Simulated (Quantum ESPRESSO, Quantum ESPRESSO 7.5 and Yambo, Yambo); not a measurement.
# Excitons of InS (Pnnm) on ever denser meshes

Aim: the absorption spectrum of InS (Pnnm) with electron-hole interaction, and what each part of the kernel does.

Program: Quantum ESPRESSO 7.5 and Yambo 5.3.0. Level of theory: LDA and many-body steps on it, plane waves. Results are calculated unless marked as measured.

The database entry behind the starting cell differs from later determinations by our own check (old, unrefined inner coordinates), so it need not match the best structure at ambient conditions.

**1. Starting point**

Symmetry: Pnnm, No. 58, orthorhombic system. The conventional cell has a = 4.443 Å, b = 10.642 Å, c = 3.940 Å, α = 90.00°, β = 90.00°, γ = 90.00°. In has 3 S at 2.56 to 2.58 Å and 1 In at 2.80 Å nearest. Nearest to S lie 3 In at 2.56 to 2.58 Å. Farther neighbours and most contacts between anions are not listed.

As a file:

```cif
data_structure
_symmetry_space_group_name_H-M 'P 1'
_symmetry_Int_Tables_number 1
_cell_length_a 4.4430
_cell_length_b 10.6420
_cell_length_c 3.9400
_cell_angle_alpha 90.000
_cell_angle_beta 90.000
_cell_angle_gamma 90.000
_cell_volume 186.29
loop_
_atom_site_label
_atom_site_type_symbol
_atom_site_fract_x
_atom_site_fract_y
_atom_site_fract_z
_atom_site_occupancy
In1 In 0.12500 0.12100 0.00000 1
In2 In 0.87500 0.87900 0.00000 1
In3 In 0.62500 0.37900 0.50000 1
In4 In 0.37500 0.62100 0.50000 1
S5 S 0.99500 0.35500 0.00000 1
S6 S 0.00500 0.64500 0.00000 1
S7 S 0.49500 0.14500 0.50000 1
S8 S 0.50500 0.85500 0.50000 1
```

The cell and positions come from the Crystallography Open Database and are kept as given unless a step says otherwise.

**2. Empty states on the mesh, 4×1×4 mesh, 250 bands**

This step: Quantum ESPRESSO 7.5; DFT, LDA, plane waves, norm-conserving pseudopotentials.

The sums over transitions need many empty states on a uniform mesh; this step solves for them.

pw.in reads:

```
&control
  calculation = 'nscf'
  prefix = 'x'
  outdir = 'o'
  pseudo_dir = 'pseudo'
/
&system
  ibrav = 0
  nat = 8
  ntyp = 2
  ecutwfc = 80.0
  nbnd = 250
  force_symmorphic = .true.
/
&electrons
  conv_thr = 1e-9
  electron_maxstep = 80
  diago_full_acc = .true.
  diago_thr_init = 5e-6
/
ATOMIC_SPECIES
  In 114.82 In.upf
  S 32.06 S.upf
CELL_PARAMETERS angstrom
  4.4430000000 0.0000000000 0.0000000000
  0.0000000000 10.6420000000 0.0000000000
  0.0000000000 0.0000000000 3.9400000000
ATOMIC_POSITIONS crystal
  In 0.1250000000 0.1210000000 0.0000000000
  In 0.8750000000 0.8790000000 0.0000000000
  In 0.6250000000 0.3790000000 0.5000000000
  In 0.3750000000 0.6210000000 0.5000000000
  S 0.9950000000 0.3550000000 0.0000000000
  S 0.0050000000 0.6450000000 0.0000000000
  S 0.4950000000 0.1450000000 0.5000000000
  S 0.5050000000 0.8550000000 0.5000000000
K_POINTS automatic
  4 1 4 0 0 0
```

Command:

```
OMP_NUM_THREADS=1 mpirun -n 4 pw.x -nk 4 -in pw.in > pw.out
```

The program printed:

```text
Program PWSCF v.7.5 starts

     This program is part of the open-source Quantum ESPRESSO suite
     for quantum simulation of materials; please cite
         "P. Giannozzi et al., J. Phys.:Condens. Matter 21 395502 (2009);
         "P. Giannozzi et al., J. Phys.:Condens. Matter 29 465901 (2017);
         "P. Giannozzi et al., J. Chem. Phys. 152 154105 (2020);
     in publications or presentations arising from this work. More details at

     Atomic positions and unit cell read from directory:
     o/x.save/

     Message from routine setup:
[...]
-105.7787-105.7787-105.7772-105.7772 -64.3875 -64.3875 -64.3864 -64.3864
[...]
18.4319  18.4319  20.7039  20.7039  20.8770  20.8770  20.8977  20.8977
     [... 20 further rows ...]
    59.9034  59.9034  60.4220  60.4220  60.5212  60.5212  60.8053  60.8053
    61.7908  61.7908

          k = 0.2500 0.0000 0.0000 ( 15236 PWs)   bands (ev):

     [... further k-points ...]

     highest occupied, lowest unoccupied level (ev):     8.6194   10.0596

     XML data file, pseudopotentials, collected wavefunctions

=------------------------------------------------------------------------------=
   JOB DONE.
=------------------------------------------------------------------------------=
```

It took 2.3 min on 4 MPI ranks of Arm Neoverse V1, shared host; peak memory 1.6 GiB.

Numbers from this step:

| Item | Value |
| --- | --- |
| gap | 1.440 eV |
| k of the valence top | -0.5, 0, 0 |
| k of the conduction bottom | 0, 0, 0 |
| least direct gap | 2.051 eV |
| k points computed | 9 |
| lowest point of the top converged band, above the valence top | 52.0011 eV |

On this mesh the gap is 1.440 eV.

The density comes from a self-consistent run that is not shown.

**3. Conversion and set-up**

This step: Yambo 5.3.0; conversion and set-up on LDA, plane waves, norm-conserving pseudopotentials.

The states are converted to the many-body program's format and the q mesh is built.

Command:

```
(cd o/x.save; p2y > p2y.log; mv SAVE ../..); yambo > setup.log
```

The program printed:

```text
 Yambo, version 5.3.0

 [02] CORE Variables Setup
 =========================

  [02.01] Unit cells
  ==================

  Cell kind             :  Unknown
  Atoms in the cell     :  In  S
  number of In atoms    :   4
  number of S  atoms    :   4

  List of atomic masses
  Mass of In    :  114.8200
  Mass of S     :  32.06000

  List of atomic coordinates    : [cc]
  In1       :  1.049507  2.433366  0.000000  order 1
  In2       :   7.34655  17.67710   0.00000  order 2
  In3       :  5.247533  7.621866  3.722760  order 3
  In4       :   3.14852  12.48860   3.72276  order 4
[...]
==========================================

 IBZ Q-points                                      :   9
 BZ  Q-points                                      :  16

 K/Q-points units:
 rlu = crystal or reduced units; cc = cartesian coordinates; iku = interal k-units

 Q [1]          [rlu]:  0.000000  0.000000  0.000000
 Q [2]          [rlu]:  0.000000  0.000000  0.250000
 Q [3]          [rlu]:  0.000000  0.000000 -0.500000
[...]
Q [8]          [rlu]: -0.500000  0.000000  0.250000
 Q [9]          [rlu]: -0.500000  0.000000 -0.500000

  [03.01] X indexes
  =================

   [03.01.01] Sigma indexes
   ========================

 [06] Game Over & Game summary
```

**4. Screening and self-energy, 4×1×4 mesh, 250 bands, screening to 115.6 eV**

Now the one-shot GW correction: screening in the RPA, then the self-energy of the levels asked for.

This step: G0W0 on LDA, plane waves, norm-conserving pseudopotentials.

gw1.in reads:

```
HF_and_locXC
gw0
dyson
ppa
em1d
rim_cut
RandQpts= 1000000
RandGvec= 1 RL
EXXRLvcs= 80 Ry
VXCRLvcs= 320 Ry
Chimod= "HARTREE"
% BndsRnXp
 1 | 250 |
%
NGsBlkXp= 8.5 Ry
% LongDrXp
 1 | 1 | 1 |
%
% GbndRnge
 1 | 250 |
%
DysSolver= "n"
ExtendOut
PPAPntXp= 27.21138 eV
% QPkrange
 1 | 9 | 45 | 60 |
%
```

Command:

```
OMP_NUM_THREADS=1 mpirun -n 4 yambo -F gw1.in -J gw1 -C gw1 > gw1.log
```

The program printed:

```text
 Yambo, version 5.3.0

 [02] CORE Variables Setup
 =========================

  [... cell, symmetries and grids as in the set-up ...]

  [02.05] Energies & Occupations
  ==============================

  [X] === General ===
  [X] Electronic Temperature                        :  0.000000  0.000000 [eV K]
  [X] Bosonic    Temperature                        :  0.000000  0.000000 [eV K]
  [X] Finite Temperature mode                       : no
  [X] El. density                                   :  0.57973E+24 [cm-3]
[...]
Sc/G damping                                     :  0.100000 ev
   Sc bands terminator                              : no
   Sx RL components                                 :  15187

   QP @ state[ 1 ] K range                          :   1   9
   QP @ state[ 1 ] b range                          :   45   60
   GF energies kind                                 : Slater exchange(X)+Perdew & Wang(C)
   GF WF`s kind                                     : Slater exchange(X)+Perdew & Wang(C)
   Xs energies kind                                 : Slater exchange(X)+Perdew & Wang(C)
   Xs WF`s kind                                     : Slater exchange(X)+Perdew & Wang(C)

 [11] Game Over & Game summary
```

Numbers from this step:

| Property | Result |
| --- | --- |
| G0W0 gap on the mesh | 2.229 eV |
| starting gap on the mesh | 1.440 eV |
| k of the valence top | -0.5, 0, 0 |
| k of the conduction bottom | 0, 0, 0 |
| least direct G0W0 gap on the computed points | 2.813 eV |

The gap on the mesh goes from 1.44 eV to 2.23 eV, a correction of +0.79 eV.

The gap opens by 0.789 eV; the next steps shift the empty bands rigidly by 0.762 eV, the correction at the start's least direct gap.

**5. Excitons**

Optical absorption needs the electron-hole interaction, solved here in a basis of vertical transitions on the mesh.

This step: Bethe-Salpeter equation on LDA with a scissors shift, plane waves, norm-conserving pseudopotentials.

bse3.in reads:

```
optics
bss
bse
em1s
dipoles
rim_cut
RandQpts= 1000000
RandGvec= 1 RL
Chimod= "HARTREE"
BSKmod= "SEX"
BSEmod= "resonant"
BSSmod= "d"
BSENGexx= 30 Ry
BSENGBlk= 6 Ry
% BSEQptR
 1 | 1 |
%
% BSEBands
 43 | 66 |
%
% BEnRange
 0 | 8 | eV
%
% BDmRange
 0.1 | 0.1 | eV
%
BEnSteps= 161
% BLongDir
 1 | 0 | 0 |
%
% BndsRnXs
 1 | 145 |
%
NGsBlkXs= 6 Ry
% LongDrXs
 1 | 1 | 1 |
%
% KfnQP_E
 0.762 | 1.0 | 1.0 |
%
WRbsWF
```

Command:

```
OMP_NUM_THREADS=1 mpirun -n 4 yambo -F bse3.in -J bse3 -C bse3 > bse3.log
```

The program printed:

```text
 Yambo, version 5.3.0

 [02] CORE Variables Setup
 =========================

  [... cell, symmetries and grids as in the set-up ...]

  [02.05] Energies & Occupations
  ==============================

  [X] === General ===
  [X] Electronic Temperature                        :  0.000000  0.000000 [eV K]
  [X] Bosonic    Temperature                        :  0.000000  0.000000 [eV K]
  [X] Finite Temperature mode                       : no
  [X] El. density                                   :  0.57973E+24 [cm-3]
  [X] Fermi Level                                   :  8.619364 [eV]

  [X] === Gaps and Widths ===
  [X] Conduction Band Min                           :  1.440231 [eV]
  [X] Valence Band Max                              :  0.000000 [eV]
  [X] Filled Bands                                  :   54
  [X] Empty Bands                                   :   55  250
  [X] Direct Gap                                    :  2.051053 [eV]
  [X] Direct Gap localized at k                     :   7
  [X] Indirect Gap                                  :  1.440231 [eV]
  [X] Indirect Gap between kpts                     :   7   1
  [X] Last valence band width                       :  1.701791 [eV]
  [X] 1st conduction band width                     :  1.155914 [eV]

 [03] Transferred momenta grid and indexing
 ==========================================

 [BZ sampling] Q-grid is User defined and/or read from the database

 IBZ Q-points                                      :   9
 BZ  Q-points                                      :  16

 K/Q-points units:
 rlu = crystal or reduced units; cc = cartesian coordinates; iku = interal k-units

 Q [1]          [rlu]:  0.000000  0.000000  0.000000
 Q [2]          [rlu]:  0.000000  0.000000  0.250000
 Q [3]          [rlu]:  0.000000  0.000000 -0.500000
 Q [4]          [rlu]:  0.250000  0.000000  0.000000
 Q [5]          [rlu]:  0.250000  0.000000  0.250000
 Q [6]          [rlu]:  0.250000  0.000000 -0.500000
 Q [7]          [rlu]: -0.500000  0.000000  0.000000
 Q [8]          [rlu]: -0.500000  0.000000  0.250000
 Q [9]          [rlu]: -0.500000  0.000000 -0.500000

  [03.01] X + BSE indexes
  =======================

   [03.01.01] Sigma indexes
   ========================

 [04] Coloumb potential Random Integration (RIM)
 ===============================================

  [04.01] RIM initialization
  ==========================

  * Diagonal components only detected *

  8 x (sBL volume)        :  0.098655 [a.u.]
  sBZ random points       :  1000000
  Points outside the sBZ  :   7992674
  RL volume               :  0.197309 [a.u.]
  Integrated volume       :  0.197490 [a.u.]

  [04.02] RIM integrals
  =====================

  Gamma point sphere radius             :  0.083815 [a.u.]
  Points outside the sphere             :   799918
  [Int_sBZ(q=0) 1/q^2]*(Vol_sBZ)^(-1/3) =:  7.494315
                                 should be <:  7.795600

  Summary of Coulomb integrals for non-metallic bands |Q|[au] RIM/Bare

  Q [1] 0.100000E-4 0.961352 * Q [4] 0.187087 0.896424
  Q [2] 0.210972 0.971928 * Q [5] 0.281977 0.985922
  Q [7] 0.374175 0.976995 * Q [3] 0.421944 0.998697
  Q [8] 0.429553 0.988643 * Q [6] 0.461561 0.998054
  Q [9] 0.563954 0.997283

 [WARNING] [Xs] User bands 1-145 break level degeneracy

 [05] External/Internal QP corrections
 =====================================

 [QP_apply] Action to be applied: USER defined scissor

  [05.01]  QP corrections report
  ==============================

  [K+QP] === General ===
  [K+QP] Electronic Temperature                     :  0.000000  0.000000 [eV K]
  [K+QP] Bosonic    Temperature                     :  0.000000  0.000000 [eV K]
  [K+QP] Finite Temperature mode                    : no
  [K+QP] El. density                                :  0.57973E+24 [cm-3]
  [K+QP] Fermi Level                                :  0.000000 [eV]

  [K+QP] === Gaps and Widths ===
  [K+QP] Conduction Band Min                        :  2.202231 [eV]
  [K+QP] Valence Band Max                           :  0.000000 [eV]
  [K+QP] Filled Bands                               :   54
  [K+QP] Empty Bands                                :   55  250
  [K+QP] Direct Gap                                 :  2.813053 [eV]
  [K+QP] Direct Gap localized at k                  :   7
  [K+QP] Indirect Gap                               :  2.202231 [eV]
  [K+QP] Indirect Gap between kpts                  :   7   1
  [K+QP] Last valence band width                    :  1.701791 [eV]
  [K+QP] 1st conduction band width                  :  1.155914 [eV]

  [coarse-grid] Minimum Bare Gap        [ev]:  1.440231
  [coarse-grid] Minimum Gap Correction  [ev]:  0.762000

  Eqp @ K [1]
  -114.3981 -114.3980 -114.3966 -114.3966  -73.0069  -73.0068  -73.0058  -73.0057
  -72.99960 -72.99954 -72.99789 -72.99782 -72.96196 -72.96182 -72.94001 -72.93988
  -14.26568 -14.18915 -14.03623 -13.87065 -13.84774 -13.83969 -13.82316 -13.79133
  -13.78063 -13.77549 -13.76089 -13.75092 -13.73483 -13.72521 -13.72299 -13.61714
  -13.60545 -13.55415 -13.54700 -13.48219 -13.10854 -12.60957 -11.61248 -10.82575
  -5.509982 -4.406063 -4.232983 -3.557863 -2.662463 -2.583837 -2.561912 -2.098723
[...]
Eqp @ K [2]
[...]
Eqp @ K [3]
[...]
Eqp @ K [4]
[...]
Eqp @ K [5]
[...]
[... 3 further k-points ...]
  Eqp @ K [9]
[...]
15.63123  15.63124  16.24118  16.24118  16.60524  16.60524  18.33158  18.33159
   18.39504  18.39504  19.15442  19.15443  19.54221  19.54222  19.83374  19.83374
   20.45241  20.45241  21.03669  21.03669  21.50758  21.50758  22.22528  22.22529

 [06] Dipoles
 ============

  [06.01] Setup: observables and procedures
  =========================================

  [WARNING] [x,Vnl] slows the Dipoles computation. To neglect it rename the ns.kb_pp file

  [WARNING] [r,Vnl^pseudo] included in position and velocity dipoles.

  [WARNING] In case H contains other non local terms, these are neglected

 [07] Static Dielectric Matrix
 =============================

 [WR./bse3//ndb.em1s]------------------------------------------------------------
  Brillouin Zone Q/K grids (IBZ/BZ)                :   9  16   9  16
  RL vectors                                       :  18075 [WF]
  Coulomb cutoff potential                         : none
  Electronic Temperature                           :  0.000000 [K]
  Bosonic    Temperature                           :  0.000000 [K]
  Static diel. fun.  energies                      : Slater exchange(X)+Perdew & Wang(C)
  wavefunctions                                    : Slater exchange(X)+Perdew & Wang(C)
  Global Gauge                                     : length
  X matrix size                                    :   325
  X band range                                     :    1  145
  X e/h energy range                               : -1.000000 -1.000000 [eV]
  X Time ordering                                  : T
  X Hxc Kernel                                     : HARTREE
  X Drude frequency                                :  0.000000  0.000000
  X poles                                          :  100.0000 [o/o]
  RL vectors in the sum                            :  18075
  [r,Vnl] included                                 : yes
  Field direction                                  :  0.577350E-5  0.577350E-5  0.577350E-5
  BZ energy Double Grid                            : no
  BZ energy DbGd points                            : 0
  BZ Q point size factor                           : -1.000000
  X Optical Averaged directions                    : none

 [08] Bethe Salpeter Equation driver
 ===================================

  [08.01] Bethe Salpeter Equation @q1
  ===================================

   [08.01.01] Transition pre-analysis @q1
   ======================================

   [08.01.02] Transition Groups build-up @q1
   =========================================

   [BSK] Transition groups (total):  18
   [BSK] Size (resonant):  2304
   [BSK]         (total):  2304
   [BSK] N. of matrices :  1

   [08.01.03] Loading Dipoles @q1
   ==============================

   [08.01.04] Independent Particles properties @q1
   ===============================================

   ==========================================================

   [BSE] Exchange components :   3469
   [BSE] Correlation components :   325   927

    [08.01.05.01] Screened interaction header I/O
    =============================================

    [08.01.05.02] Main kernel loop
    ==============================

    [08.01.05.03] Wave-Function Phases
    ==================================

    [BSE] WF phases found       :  69.44444 [o/o]

   [08.01.06] BSE solver(s) @q1
   ============================

   [08.01.07] Diago Solver @q1
   ===========================

 [11] Game Over & Game summary
```

Numbers from this step:

| Quantity | Value |
| --- | --- |
| transitions in the window | 2304 |
| direct gap of the transition levels | 2.813 eV |
| lowest state | 2.519 eV |
| first strong exciton (over a fiftieth of the strongest listed) | 2.544 eV |
| binding of the lowest state below the direct gap | 0.2938 eV |
| Coulomb term of one mesh cell | 0.3602 eV |

The binding is 0.82 times the screened Coulomb term of one mesh cell (0.36 eV), so it is not shown settled.

The lowest state lies at 2.519 eV, 0.294 eV under the direct gap.

Lines within 3 meV are set at the lowest of them, and the highest group, which the list may cut short, is left out. Exciton lines, with heights relative to the strongest:

| position (eV) | lines merged | strength, relative |
| --- | --- | --- |
| 2.519 | 1 | 0.0 |
| 2.533 | 1 | 1.6 |
| 2.544 | 1 | 100 |
| 2.574 | 1 | 0.0 |
| 2.599 | 1 | 0.0 |
| 2.755 | 1 | 0.0 |
| 2.795 | 2 | 77 |
| 2.933 | 1 | 83 |
| 3.008 | 1 | 0.7 |
| 3.014 | 1 | 0.0 |
| 3.019 | 1 | 0.0 |
| 3.027 | 1 | 24 |
| 3.177 | 1 | 0.0 |
| 3.208 | 1 | 0.0 |
| 3.230 | 1 | 0.0 |
| 3.238 | 1 | 0.0 |
| 3.248 | 1 | 0.0 |
| 3.267 | 1 | 0.0 |
| 3.337 | 2 | 0.0 |
| 3.365 | 1 | 0.0 |
| 3.370 | 1 | 0.0 |

The ε₂ has structure finer than the step of the table below, so its rows give means over 0.25 eV, whole bins alone (the curve runs from 0 to 8 eV). Peaks (eV: height): BSE 2.900: 5.91, 3.800: 17.0, 4.100: 22.2, 4.650: 16.1, 5.100: 12.7, 6.250: 9.05; no electron-hole interaction 3.200: 5.98, 4.400: 21.0, 5.100: 15.0, 5.500: 13.4, 6.600: 11.1.

Field along x; broadening 0.1 eV; transition window only. Limits: finite bands, cutoff and mesh; no spin-orbit coupling; coarse k mesh; exciton not shown settled in the k mesh. ε₂ against photon energy; means over each step:

| photon energy (eV) | BSE | no electron-hole interaction |
| --- | --- | --- |
| 0.25 | 0.0862 | 0.0747 |
| 0.50 | 0.0993 | 0.0849 |
| 0.75 | 0.116 | 0.0977 |
| 1.00 | 0.139 | 0.114 |
| 1.25 | 0.170 | 0.136 |
| 1.50 | 0.216 | 0.166 |
| 1.75 | 0.293 | 0.211 |
| 2.00 | 0.450 | 0.285 |
| 2.25 | 0.982 | 0.437 |
| 2.50 | 3.76 | 0.928 |
| 2.75 | 4.84 | 3.75 |
| 3.00 | 4.70 | 5.03 |
| 3.25 | 2.87 | 4.98 |
| 3.50 | 7.36 | 2.62 |
| 3.75 | 14.5 | 6.29 |
| 4.00 | 17.6 | 11.0 |
| 4.25 | 13.0 | 14.3 |
| 4.50 | 10.8 | 15.0 |
| 4.75 | 14.7 | 8.16 |
| 5.00 | 11.2 | 13.4 |
| 5.25 | 9.48 | 11.7 |
| 5.50 | 6.37 | 12.7 |
| 5.75 | 5.61 | 9.70 |
| 6.00 | 4.87 | 8.05 |
| 6.25 | 7.93 | 5.94 |
| 6.50 | 7.28 | 8.95 |
| 6.75 | 7.24 | 9.56 |
| 7.00 | 6.25 | 9.49 |
| 7.25 | 5.32 | 7.28 |
| 7.50 | 4.55 | 6.20 |
| 7.75 | 4.12 | 5.91 |

[end of part 1 of 4]

[Paths, hosts, dates, memory and timing lines, banners, echoed tables and standing remarks are left out of the program output.]

[Logs are printed without paths, hosts, clocks, repeated set-up lines and the standing remarks that a program may print on its own settings, such as how far it seeks lower states.]

[Runs of the session that timed out or met a known fault of the program may be left out.]

[Hosts, paths, dates, database ids (printed as entryN), source tags and the programs' standing remarks are cut or masked in the printed files.]
